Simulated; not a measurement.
# Charge state −1 of V_O (site 1) in LiMgVO4 (Cmcm), part 2 of 2

How does the lattice of LiMgVO4 (Cmcm) respond to V_O (site 1) at charge −1, and which states lie at the filling edge? The model is a cell of 56 host atoms with 1 O taken out.

Plane-wave PAW DFT, PBEsol; relaxation and single points of a defect supercell at fixed charge in a uniform background.

So far: Set-up; Relaxation, PBEsol.

## Step 2: Relaxation, PBEsol (continued)

Level of this step: plane-wave PAW DFT, PBEsol; relaxation of all atoms of a defect supercell at fixed charge in a uniform background.

The steps of the relaxation:

```
step  energy less that of the first step (eV)  largest force component (eV/Å)
   1                                   0.0000                          3.6720
   2                                  -0.9188                          1.6577
   3                                  -1.1603                          0.7263
   4                                  -1.2247                          0.6949
   5                                  -1.2833                          0.4040
   6                                  -1.2970                          0.0509
   7                                  -1.2957                          0.1070
   8                                  -1.2992                          0.0212
   9                                  -1.2985                          0.0485
  10                                  -1.2997                          0.0075
```

Relaxation steps 7, 9 were tried and not accepted.

The atoms that moved most (Å, from the sites as typed, ahead of the random displacement, the mean shift of all atoms taken out):

```
atom      dx      dy      dz  length
 Li7   0.286  -0.120   0.000   0.310
 V23   0.180   0.101  -0.003   0.206
 Li5   0.167  -0.050  -0.001   0.174
 Mg9  -0.088   0.020   0.082   0.122
Mg15  -0.084   0.020  -0.080   0.118
 O51   0.027  -0.074   0.002   0.079
 O43  -0.065   0.021  -0.037   0.078
 O38  -0.064   0.020   0.033   0.074
```

The largest force component ends at 0.0075 eV/Å, within the tolerance of 0.02 eV/Å. The energy fell by 1.30 eV, counted from the randomly displaced start.

The atoms nearest to the centre after the run:

```
atom  distance (Å)
 V23         1.945
Mg15         2.240
 Mg9         2.245
 Li7         2.361
 O51         2.775
 O48         2.809
 O38         2.819
 O43         2.821
```

## Step 3: Single point

The relaxed structure is kept and the sampling changed to a 2×2×2 shifted mesh. This run also reports how far each state near the gap is spread, and the spin density at the nuclei.

The sampling is now a 2×2×2 shifted mesh.

Contents of qm1_M1.point/input.yaml:

```yaml
crystal:
  checkpoint: "../qm1_M1.relax.run"
  host: checkpoint
total_charge: -1
basis:
  ecutwfc: 420
  xc_grid: 2
hamiltonian:
  xc: pbesol
kpoints:
  mp_grid: { grid: [2, 2, 2], shift: [0.5, 0.5, 0.5] }
magnetization:
  spin_polarized: true
  initial_magnetization: 1
  spin_locking: { lock_magnetization: hard }
scf:
  occupations: { method: fermi_dirac, width: 0.01 }
  max_iter: 100
output:
  forces: true
  eigenvalues: true
  charged_corrections:
    epsilon: [3.63, 3.69, 3.6]
    static_epsilon: [12.15, 8.58, 7.38]
    defect_position: [0.757544, 0.492456, 0.262356]
  eigenstates: { localisation: true }
  populations: true
  efg: {}
checkpoint:
  read: "../qm1_M1.relax.run"
  write: "../qm1_M1.point.run"
  compress: false
  write_wavefunctions: false
  write_every: 100000
```

The run is started by

```
dft run input.yaml --threads 4 --pin off --max-ram 7536MiB --backend cpu --events-out ev --progress --plain --runs-dir out
```

Numbers of over 12 decimals in the logs are rounded to 6 here.

What it wrote:

```text
[...]
crystal.checkpoint: the structure is that of <dir>, a `relax` run, at its step 10: its result, under pbesol at a charge of -1 e; 55 atoms read, 0 with a starting moment; crystal.structure_sha256 for this input is
[...]
Crystal: 55 atoms, lattice volume = 599.453 Å³
Basis set: ecut = 420 eV, 11639 PW (Γ), exchange–correlation on 144×120×144 points (8 copies of the dense FFT grid, shifted against one another)
Bands: 253, of which v1, the nominal top of the filled ones, is band 198 counted from 1 (197 counted from 0)
Symmetry: 1 space group operations
[...]
k-points: 4 of 8 (time reversal used)
[...]
Stability of the state it starts from, as read at its close in the collinear treatment: not read negative (Ritz values of 1 − χ₀K, real part plus size of imaginary part, from 0.98 to 1.0, by its mixing steps under no symmetry); [...]
Starting moments: Σ|m| = 1 μB on 55 of 55 sites; this step starts from the density that it was given
[...]
iter 1 solved again at ethr=6.96e-6 eV; its pass at ethr=3.10e-3 eV (dr2=2.75e-2 eV) is discarded
SCF iter   1: F=—  HF=-57438.713462 eV  |F-HF|=—  |Δ(HF+E_count)|=         —  Δρ=1.63e-3 (↑1.63e-3 ↓2.81e-4)  dr2=2.70e-2  dr2_m=3.47e-3  M=1.000 μB ∫|m|=1.198 μB  β_m=0.30  ethr=6.96e-6  ⟨swp⟩=5.0  Hψ=11879  notcnv=0
[...]
spin=Collinear: Kerker preconditioning applied to the charge; magnetization (m = ρ↑ − ρ↓) channel mixes plain (no charge-response kernel on spin).
SCF iter   2: F=—  HF=-57438.714524 eV  |F-HF|=—  |Δ(HF+E_count)|=   1.06e-3  Δρ=2.09e-3 (↑2.09e-3 ↓4.56e-4)  dr2=5.01e-2  dr2_m=4.38e-3  M=1.000 μB ∫|m|=1.196 μB  β_m=0.18  ethr=6.83e-6  ⟨swp⟩=2.0  Hψ=3588  notcnv=0
[...]
SCF iter  23: F=-57438.713380 eV  HF=-57438.713380 eV  |F-HF|=2.27e-9  |Δ(HF+E_count)|=  1.46e-10  Δρ=4.82e-7 (↑4.82e-7 ↓2.11e-7)  dr2=3.11e-9  dr2_m=3.95e-10  M=1.000 μB ∫|m|=1.188 μB  ethr=1.11e-12  ⟨swp⟩=2.0  Hψ=3539  notcnv=0
SCF 1 converged in 23 iterations: F = -57438.713380 eV  dr2 = 3.11e-9
[...]
SCF converged after 23 iterations
[...]
Magnetization: 1.0000 μB (198.0000 up, 197.0000 down)
Absolute magnetization: 1.1953 μB (∫|ρ↑−ρ↓|, with the PAW one-centre terms)
[...]
Per-site moments (μB) at R_I (Å): [(0.000498527, 0.795880), (0.000389268, 0.782697), (0.000375175, 0.783565), [... 52 left out ...]
Free energy (F): -57438.713380 eV
[...]
Internal energy: -57438.708059 eV  (E = F + TS)
E sigma→0 (E₀):  -57438.710720 eV
Entropy (-TS):   -0.005321 eV (-0.097 meV/atom)
Fermi energy:    8.712887 (↑ 8.712887, ↓ 8.268986) eV
[...]
--- Forces (eV/Å), atoms counted from 1 ---
  atom   1  Li     0.00236757     0.00703301     0.00208312
  atom   2  Li     0.00389935    -0.00390473     0.00025090
  [... 4 atoms left out ...]
  atom   7  Li     0.00371610    -0.00395743    -0.00284402
  [... 1 atom left out ...]
  atom   9  Mg     0.00263125    -0.00445193    -0.00748464
  [... 5 atoms left out ...]
  atom  15  Mg    -0.00150568    -0.00255833     0.01011252
  [... 7 atoms left out ...]
  atom  23  V     -0.00348128     0.01516500     0.02683511
  [... 14 atoms left out ...]
  atom  38  O     -0.00149896    -0.00581408     0.01668460
  atom  39  O      0.00670938     0.00044981     0.00999885
  [... 2 atoms left out ...]
  atom  42  O      0.00179663     0.00664680    -0.02746967
  atom  43  O      0.01947248    -0.01100398    -0.01953417
  [... 4 atoms left out ...]
  atom  48  O     -0.00128151    -0.02175066    -0.01291388
  [... 2 atoms left out ...]
  atom  51  O     -0.00975868    -0.00765855    -0.01429334
  [... 4 atoms left out ...]
  max |Σ_I F_I| component: 6.41e-6 eV/Å
--- PAW observables at the nuclei: V_zz in 10²¹ V/m², potentials from the cell's mean, atoms counted from 1 ---
  [... 12 lines on atoms farther from the defect left out ...]
  atom   7  Li V_zz =    +0.281687   η = 0.5308   by run symmetry: allowed
            electrostatic potential = -168.988157 V   contact ρ = 93.087723 e/Å³   contact ρ_s (e/Å³): all electrons +0.004254, valence +0.004231
  [... 2 lines on atoms farther from the defect left out ...]
  atom   9  Mg V_zz =    +1.473462   η = 0.3159   by run symmetry: allowed
[...]
atom  15  Mg V_zz =    +1.464057   η = 0.3075   by run symmetry: allowed
[...]
atom  23  V  V_zz =    +8.666651   η = 0.3366   by run symmetry: allowed
[...]
atom  38  O  V_zz =    +2.514947   η = 0.4739   by run symmetry: allowed
[...]
atom  39  O  V_zz =    +1.219752   η = 0.5813   by run symmetry: allowed
[...]
atom  42  O  V_zz =    +1.209797   η = 0.5753   by run symmetry: allowed
[...]
atom  43  O  V_zz =    +2.517392   η = 0.4688   by run symmetry: allowed
[...]
atom  48  O  V_zz =    +2.672526   η = 0.0185   by run symmetry: allowed
[...]
atom  51  O  V_zz =    +2.345559   η = 0.5506   by run symmetry: allowed
[...]
F Makov-Payne    = n/a  (the rows are of the electrons' constant alone; dft place-levels tells what screens the charge)
[...]
--- Band table (eV; the first three rows and the last of 8) ---
[...]
[... further k-points left out ...]
--- Löwdin populations: 55 sites ---
  site symbol       q [e]    m [muB]
     0     Li      2.2970     0.0023
     1     Li      2.3017     0.0021
  [... 4 atoms left out ...]
     6     Li      2.3551     0.0007
  [... 1 atom left out ...]
     8     Mg      8.4501     0.0029
  [... 5 atoms left out ...]
    14     Mg      8.4507     0.0030
  [... 7 atoms left out ...]
    22      V     12.1680     0.0092
  [... 14 atoms left out ...]
    37      O      6.8027    -0.0007
    38      O      6.7947    -0.0033
  [... 2 atoms left out ...]
    41      O      6.7935    -0.0032
    42      O      6.8036    -0.0008
  [... 4 atoms left out ...]
    47      O      6.9627     0.0051
  [... 2 atoms left out ...]
    50      O      6.9590     0.0006
  [... 4 atoms left out ...]
  spilling = 0.005892 (of n_electrons = 395.000000)
```

The job ended after 3 min (4 threads of Arm Neoverse V1, shared host; peak memory 3.3 GiB; 11 min of CPU time).

Under PBEsol at a 2×2×2 shifted mesh the largest force component on this structure is 0.06 eV/Å.

From eigenstates.tsv, first k-point; energies on the run's zero. The participation number counts the atoms that a state is spread over, of 55; bands count from 0.

```
spin  band  energy (eV)  occupation  participation  largest share on  share
down   191        4.649        1.00           22.7               O43   0.09
down   192        4.810        1.00           25.8               O39   0.06
down   193        4.845        1.00           25.5               O25   0.08
down   194        4.970        1.00           32.3               O55   0.05
down   195        5.096        1.00           23.2               O26   0.07
down   196        7.675        1.00            2.9               V23   0.58
down   197        8.848        0.00           13.2               V17   0.14
down   198        8.894        0.00           12.2               V22   0.14
down   199        8.913        0.00           12.5               V24   0.18
down   200        8.937        0.00            7.9               V21   0.28
down   201        8.982        0.00           13.4               V19   0.16
  up   192        4.804        1.00           25.5               O50   0.07
  up   193        4.845        1.00           24.7               O25   0.08
  up   194        4.971        1.00           32.5               O55   0.05
  up   195        5.099        1.00           23.3               O26   0.07
  up   196        7.668        1.00            3.0               V23   0.57
  up   197        8.631        1.00           14.0               V18   0.11
  up   198        8.753        0.02           12.3               V19   0.16
  up   199        8.785        0.00            7.4               V22   0.32
  up   200        8.807        0.00           11.7               V22   0.17
  up   201        8.816        0.00           11.6               V21   0.19
  up   202        8.848        0.00           10.6               V21   0.18
```

Löwdin populations of the atoms near the centre, and their excess over far atoms of the same element, which can also hold differences between inequivalent host sites (the log counts sites from 0):

```
atom  distance from the centre (Å)  electrons  excess
 V23                          1.94     12.168   0.448
Mg15                          2.24      8.451   0.041
 Mg9                          2.25      8.450   0.040
 Li7                          2.36      2.355   0.057
 O51                          2.78      6.959   0.110
 O48                          2.81      6.963   0.113
 O38                          2.82      6.803  -0.047
 O43                          2.82      6.804  -0.046
```

The largest moments in the atoms' spheres: V22 0.13, V18 0.12, V19 0.11, V24 0.09, V17 0.09, V20 0.08 μB.

Contact couplings A = (2/3) μ0 ge μB gN μN ρs / (2S h), for each element's most abundant magnetic isotope:

```
atom  isotope  distance from the centre (Å)  contact spin density (e/Å³)  A (MHz)
 V22      51V                          4.36                       -0.127    -22.2
 V18      51V                          3.66                       -0.115    -20.0
 V19      51V                          3.66                       -0.110    -19.1
 V24      51V                          3.48                      -0.0832    -14.5
 V17      51V                          4.48                      -0.0830    -14.5
 V21      51V                          5.29                      -0.0769    -13.4
 V20      51V                          4.48                      -0.0762    -13.3
 V23      51V                          1.94                      -0.0758    -13.2
 Li6      7Li                          4.49                       0.0185      4.8
 Li8      7Li                          5.00                       0.0141      3.6
```

From the caveats of place-levels on the PBEsol run of this state at a 2×2×2 shifted mesh, each cut to its opening words:

- charge −1 (1 μB): it parts from the run at its places by a charge that spreads by about 2.7 Å along one vector (1.3 Å or more is wide), by its potential at epsilon [3.63, 3.69, [...]
- charge −1 (1 μB): a band-filling correction moves a carrier to the host's band edge, which changes its energy by -0.199 eV
- charge −1 (1 μB): its alignment with the host at atomic sites is doubtful: the mean over the far sites moves by -0.0556 eV from their farther parts to their nearer, more than [...]
- charge −1 (1 μB): its displacements don't fall off away from the defect: farther atoms stand 0.023 Å off the host's places

## Step 4: Summary of results

```yaml
charge: −1
total_moment: 1.00 μB, locked in the input
energy_gained_in_the_first_finished_relaxation_of_this_state_as_set_up: 1.30 eV, from the randomly displaced start
largest_displacement_from_the_ideal_sites: 0.31 Å
atoms_nearest_to_the_centre: V 1.94, Mg 2.24, Mg 2.25, Li 2.36, O 2.78, O 2.81, O 2.82, O 2.82 Å
states_at_the_filling_edge: filled in part
largest_moment_in_an_atom_s_sphere: 0.13 μB on V22; 1 other comes within a tenth of that
```

**Reading.** At charge −1 the cell relaxes by 1.30 eV from its start (a figure that depends in part on that start) in its first finished relaxation; after the last one (PBEsol) atoms stand up to 0.31 Å from the ideal sites. place-levels (PBEsol) holds charge −1 at 1 μB, and puts (0/−1) at 3.41 eV (with band filling) above the valence top, with a gap of 3.41 eV. The energy fell by 1.300 eV from the randomly displaced start; against the sites as typed, Li7 ends farthest off, by 0.31 Å, once the mean shift is taken out. Against a neutral run at the same places, place-levels reads the difference in charge as wide (2.73 Å where it is widest against the cell, wide from 1.30 Å); the carrier so read can be that of either run. Under PBEsol at a 2×2×2 shifted mesh, some levels at the filling edge are filled in part, under a smearing of 0.01 eV. Under PBEsol at a 2×2×2 shifted mesh, the place-levels run that reads this state adds a band-filling term of -0.20 eV, which it does where it finds carriers beyond a band edge of the host. Under PBEsol the spin or a carrier reads as spread out; as far as it is, those hyperfine couplings shrink as the cell grows and aren't those of a centre alone. Keep in mind: the images are only 8.4 Å apart; PBEsol makes the gap too small and tends to spread out bound carriers.

[Logs are printed without paths, hosts, clocks, repeated set-up lines and the standing remarks that a program may print on its own settings, such as how far it seeks lower states.]

[Hosts, paths, dates, database ids (printed as entryN), source tags and the programs' standing remarks are cut or masked in the printed files.]

[A defect's name tells the site on which it was built; relaxed atoms can leave that site.]

[For some hosts the program warned that the k-mesh of the response run may be too coarse for force constants and the static dielectric constant; such warnings are not shown here.]
